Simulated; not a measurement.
# Cost against accuracy in the optics of CaF2 (Fluorite)

How far do the settings move the optical read-outs of CaF2 (Fluorite)?

Calculated with an electronic-structure code; DFT, PBE, plane-wave PAW, default files, scalar-relativistic, independent-particle optical response without local fields.

This is a report of a sequence of runs, with most program output left out.

## Step 1: Starting point

It takes space group Fm-3m (No. 225, cubic). Conventional cell: a = 5.462 Å, b = 5.462 Å, c = 5.462 Å, α = 90.00°, β = 90.00°, γ = 90.00°. Nearest to Ca lie 8 F at 2.37 Å. F has 4 Ca at 2.37 Å nearest. Farther neighbours and most contacts between anions are not listed.

## Step 2: Spectrum

With the density converged, the vertical transitions are summed over the zone.

input.yaml reads:

```yaml
crystal:
  lattice:
    - [0.0, 2.731, 2.731]
    - [2.731, 0.0, 2.731]
    - [2.731, 2.731, 0.0]
  atoms:
    - { symbol: Ca, position: [0.0, 0.0, 0.0] }
    - { symbol: F, position: [0.75, 0.75, 0.75] }
    - { symbol: F, position: [0.25, 0.25, 0.25] }
kpoints:
  mp_grid: { grid: [8, 8, 8] }
scf:
  occupations: { method: fixed }
hamiltonian:
  xc: pbe
  pseudopotentials: { kind: paw }
output:
  optics:
    e_range: [0, 14]
    de: 0.05
    sigma: 0.1
    nscf_kmesh: { grid: [8, 8, 8] }
    bands: { spectra_wanted_up_to: 14 }
```

On the command line:

```console
$ dft run input.yaml --threads 4 --pin off --max-ram 8192MiB --backend cpu --events-out ev --progress --plain --runs-dir out
```

It took 4.4 s on 4 threads of Arm Neoverse V1, shared host; peak memory 0.56 GiB; 16 s of CPU time.

Read-outs, printed or worked out from the files:

| Property | Result |
| --- | --- |
| electronic dielectric constant ε∞, mean over x, y and z (by symmetry where fewer were run) | 2.371 |
| absorption onset, first axis (α over 10⁴ cm⁻¹, or the direct gap if that lies higher) | 7.556 eV |
| main peak of Im epsilon, first axis | 10.76 eV |
| least direct gap on the mesh | 7.556 eV |
| bands summed | 25 |
| spectra valid up to | 21.95 eV |
| program's estimate of the k-sum error in Im epsilon | 0.12 % |
| electrons in the f-sum | 10.67 |

Table of Im ε, any direction by photon energy; read off at these points:

photon energy (eV), Im ε, any direction and a bar:
```
     7.00       0.00 
     7.50       0.02 
     8.00       0.37 ##
     8.50       0.53 ###
     9.00       0.65 ###
     9.50       1.75 #########
    10.00       4.50 ########################
    10.20       5.40 #############################
    10.50       4.92 ##########################
    10.75       5.62 ##############################
    11.00       3.28 #################
    11.50       2.80 ###############
    12.00       2.05 ###########
    12.15       2.68 ##############
    12.50       1.71 #########
    13.00       0.67 ####
    13.50       0.31 ##
    14.00       0.23 #
```

The Im ε, any direction has its highest peak at 10.8 eV. 

## Step 3: Scissors of 0.4 eV

A scissors shift moves all empty bands up rigidly, as a cheap stand-in for the quasiparticle correction.

Changes to input.yaml since step 2:

```diff
@@ -21,2 +21,3 @@
     sigma: 0.1
+    scissors: 0.4
     nscf_kmesh: { grid: [8, 8, 8] }
```

Elapsed: 4.4 s, on 4 threads; peak memory 0.56 GiB.

This step gave:

- electronic dielectric constant ε∞, mean over x, y and z (by symmetry where fewer were run): 2.334
- absorption onset, first axis (α over 10⁴ cm⁻¹, or the direct gap if that lies higher): 7.956 eV
- main peak of Im epsilon, first axis: 11.16 eV
- least direct gap on the mesh: 7.956 eV
- spectra valid up to: 22.35 eV

The runs together. Im ε against photon energy; read off at these points:

```
photon energy (eV)  base run  scissors of 0.4 eV
              7.00         0                   0
              7.50    0.0228                   0
              8.00     0.369               0.110
              8.50     0.527               0.405
              9.00     0.651               0.562
              9.50      1.75               0.599
             10.00      4.50                2.50
             10.20      5.40                4.00
             10.50      4.92                5.08
             10.75      5.62                4.84
             11.00      3.28                4.84
             11.15      2.90                5.62
             11.50      2.80                2.90
             12.00      2.05                2.71
             12.15      2.68                2.52
             12.50      1.71                2.56
             13.00     0.671                1.25
             13.50     0.309               0.638
             14.00     0.225               0.296
```

ε∞ goes from 2.37 to 2.33, the least direct gap goes from 7.56 to 7.96 eV, the onset goes from 7.56 to 7.96 eV and the main peak goes from 10.8 to 11.2 eV, at about the same cost.

## Step 4: Scissors of 0.8 eV

Changes to input.yaml since step 3:

```diff
@@ -21,3 +21,3 @@
     sigma: 0.1
-    scissors: 0.4
+    scissors: 0.8
     nscf_kmesh: { grid: [8, 8, 8] }
```

Elapsed: 4.4 s, on 4 threads; peak memory 0.55 GiB; 15 s of CPU time.

Numbers from this step:

- electronic dielectric constant ε∞, mean over x, y and z (by symmetry where fewer were run): 2.299
- absorption onset, first axis (α over 10⁴ cm⁻¹, or the direct gap if that lies higher): 8.356 eV
- main peak of Im epsilon, first axis: 11.56 eV
- least direct gap on the mesh: 8.356 eV
- bands summed: 24
- spectra valid up to: 22.59 eV
- electrons in the f-sum: 10.24

The runs together. Im ε against photon energy; read off at these points:

```
photon energy (eV)  base run  scissors of 0.8 eV
             7.250         0                   0
             7.500    0.0228                   0
             7.750     0.247                   0
             8.000     0.369                   0
             8.250     0.451             0.00619
             8.500     0.527               0.210
             8.750     0.614               0.350
             9.000     0.651               0.436
             9.250     0.585               0.511
             9.500      1.75               0.596
             9.750      3.64               0.665
            10.000      4.50               0.566
            10.200      5.40                1.09
            10.250      5.21                1.40
            10.500      4.92                3.24
            10.750      5.62                4.38
            11.000      3.28                5.40
            11.250      2.99                4.91
            11.500      2.80                5.33
            11.550      2.76                5.62
            11.750      2.52                3.60
            12.000      2.05                2.96
            12.150      2.68                2.92
            12.250      2.40                2.85
            12.500      1.71                2.60
            12.750     0.861                2.02
            13.000     0.671                2.57
            13.250     0.453                1.92
            13.500     0.309               0.951
            13.750     0.281               0.681
            14.000     0.225               0.524
```

ε∞ goes from 2.37 to 2.30, the least direct gap goes from 7.56 to 8.36 eV, the onset goes from 7.56 to 8.36 eV and the main peak goes from 10.8 to 11.6 eV, at about the same cost.

## Step 5: Scissors of 1.2 eV

Changes to input.yaml since step 4:

```diff
@@ -21,3 +21,3 @@
     sigma: 0.1
-    scissors: 0.8
+    scissors: 1.2
     nscf_kmesh: { grid: [8, 8, 8] }
```

Elapsed: 4.3 s, on 4 threads; peak memory 0.55 GiB; 15 s of CPU time.

Read-outs, printed or worked out from the files:

- electronic dielectric constant ε∞, mean over x, y and z (by symmetry where fewer were run): 2.266
- absorption onset, first axis (α over 10⁴ cm⁻¹, or the direct gap if that lies higher): 8.756 eV
- main peak of Im epsilon, first axis: 11.96 eV
- least direct gap on the mesh: 8.756 eV
- spectra valid up to: 22.99 eV

The runs together. Table of Im ε by photon energy; read off at these points:

```
photon energy (eV)  base run  scissors of 1.2 eV
              7.00         0                   0
              7.50    0.0228                   0
              8.00     0.369                   0
              8.50     0.527              1.0e-5
              9.00     0.651               0.278
              9.50      1.75               0.466
             10.00      4.50               0.634
             10.20      5.40               0.651
             10.50      4.92               0.662
             10.75      5.62                2.12
             11.00      3.28                4.00
             11.50      2.80                4.97
             12.00      2.05                5.47
             12.15      2.68                3.60
             12.50      1.71                2.97
             13.00     0.671                2.41
             13.50     0.309                2.29
             14.00     0.225               0.789
```

ε∞ goes from 2.37 to 2.27, the least direct gap goes from 7.56 to 8.76 eV, the onset goes from 7.56 to 8.76 eV and the main peak goes from 10.8 to 12.0 eV, at about the same cost.

## Step 6: Scissors of 1.6 eV

Changes to input.yaml since step 5:

```diff
@@ -21,3 +21,3 @@
     sigma: 0.1
-    scissors: 1.2
+    scissors: 1.6
     nscf_kmesh: { grid: [8, 8, 8] }
```

The job ended after 4.1 s (4 threads; peak memory 0.55 GiB; 14 s of CPU time).

Numbers from this step:

```
electronic dielectric constant ε∞, mean over x, y and z (by symmetry where fewer were run) : 2.235
absorption onset, first axis (α over 10⁴ cm⁻¹, or the direct gap if that lies higher)      : 9.156 eV
main peak of Im epsilon, first axis                                                        : 12.36 eV
least direct gap on the mesh                                                               : 9.156 eV
bands summed                                                                               : 23
spectra valid up to                                                                        : 22.47 eV
program's estimate of the k-sum error in Im epsilon                                        : 0.13 %
electrons in the f-sum                                                                     : 9.694
```

The runs together. The Im ε by photon energy; read off at these points:

```
photon energy (eV)  base run  scissors of 1.6 eV
              7.00         0                   0
              7.50    0.0228                   0
              8.00     0.369                   0
              8.50     0.527                   0
              9.00     0.651             0.00113
              9.50      1.75               0.328
             10.00      4.50               0.496
             10.20      5.40               0.562
             10.50      4.92               0.665
             10.75      5.62               0.576
             11.00      3.28                1.09
             11.50      2.80                4.33
             12.00      2.05                4.85
             12.15      2.68                4.87
             12.35      2.20                5.62
             12.50      1.71                4.12
             13.00     0.671                2.88
             13.50     0.309                2.13
             14.00     0.225                2.09
```

ε∞ goes from 2.37 to 2.24, the least direct gap goes from 7.56 to 9.16 eV, the onset goes from 7.56 to 9.16 eV and the main peak goes from 10.8 to 12.4 eV, at about the same cost.

## Step 7: Scissors of 2 eV

The gap is opened by hand; the transitions move up and the static response falls.

Changes to input.yaml since step 6:

```diff
@@ -21,3 +21,3 @@
     sigma: 0.1
-    scissors: 1.6
+    scissors: 2.0
     nscf_kmesh: { grid: [8, 8, 8] }
```

Run time: 4.1 s. Hardware: 4 threads; peak memory 0.55 GiB; 14 s of CPU time.

This step gave:

* electronic dielectric constant ε∞, mean over x, y and z (by symmetry where fewer were run): 2.206
* absorption onset, first axis (α over 10⁴ cm⁻¹, or the direct gap if that lies higher): 9.556 eV
* main peak of Im epsilon, first axis: 12.76 eV
* least direct gap on the mesh: 9.556 eV
* spectra valid up to: 22.87 eV

The runs together. Table of Im ε by photon energy; read off at these points:

```
photon energy (eV)  base run  scissors of 2 eV
              7.00         0                 0
              7.50    0.0228                 0
              8.00     0.369                 0
              8.50     0.527                 0
              9.00     0.651                 0
              9.50      1.75            0.0228
             10.00      4.50             0.369
             10.20      5.40             0.436
             10.50      4.92             0.527
             10.75      5.62             0.615
             11.00      3.28             0.651
             11.50      2.80              1.75
             12.00      2.05              4.50
             12.15      2.68              5.35
             12.50      1.71              4.92
             12.75     0.861              5.62
             13.00     0.671              3.28
             13.50     0.309              2.80
             14.00     0.225              2.05
```

ε∞ goes from 2.37 to 2.21, the least direct gap goes from 7.56 to 9.56 eV, the onset goes from 7.56 to 9.56 eV and the main peak goes from 10.8 to 12.8 eV, at about the same cost.

## Step 8: Cost and result

Times are for 4 threads of Arm Neoverse V1, shared host. The series side by side:

```
no.                 run  absorption onset, first axis (α over 10⁴ cm⁻¹, or the direct gap if that lies higher) (eV)  electronic dielectric constant ε∞, mean over x, y and z (by symmetry where fewer were run)  main peak of Im epsilon, first axis (eV)   time  memory (GiB)
  1            spectrum                                                                                       7.556                                                                                       2.371                                     10.76  4.4 s          0.56
  2  scissors of 0.4 eV                                                                                       7.956                                                                                       2.334                                     11.16  4.4 s          0.56
  3  scissors of 0.8 eV                                                                                       8.356                                                                                       2.299                                     11.56  4.4 s          0.55
  4  scissors of 1.2 eV                                                                                       8.756                                                                                       2.266                                     11.96  4.3 s          0.55
  5  scissors of 1.6 eV                                                                                       9.156                                                                                       2.235                                     12.36  4.1 s          0.55
  6    scissors of 2 eV                                                                                       9.556                                                                                       2.206                                     12.76  4.1 s          0.55
```

## Step 9: Summary of results

| Property | Result |
| --- | --- |
| electronic dielectric constant ε∞, mean over x, y and z (by symmetry where fewer were run) (independent particles) | 2.37 |
| absorption onset, first axis (α over 10⁴ cm⁻¹, or the direct gap if that lies higher) | 7.56 eV |
| main peak of Im epsilon, first axis | 10.8 eV |

What this shows: ε∞ moves most in “scissors of 2 eV” (-7 %), “scissors of 1.6 eV” (-6 %) and “scissors of 1.2 eV” (-4 %). Absorption passes 10⁴ cm⁻¹ from the direct gap on, 7.56 eV, in the ultraviolet, so the visible is passed. Across the runs of step 8 the absorption onset, first axis (α over 10⁴ cm⁻¹, or the direct gap if that lies higher) runs from 7.56 eV (spectrum) to 9.56 eV (scissors of 2 eV). Excitons and phonon-assisted transitions are missing, and so are local fields; PBE gaps are as a rule too small, which pulls the onset down and ε∞ up. In the base run ε includes the program's bounded estimate of what the bands above those summed add.

[Logs are printed without paths, hosts, clocks, repeated set-up lines and the standing remarks that a program may print on its own settings, such as how far it seeks lower states.]

[Hosts, paths, dates, database ids (printed as entryN), source tags and the programs' standing remarks are cut or masked in the printed files.]
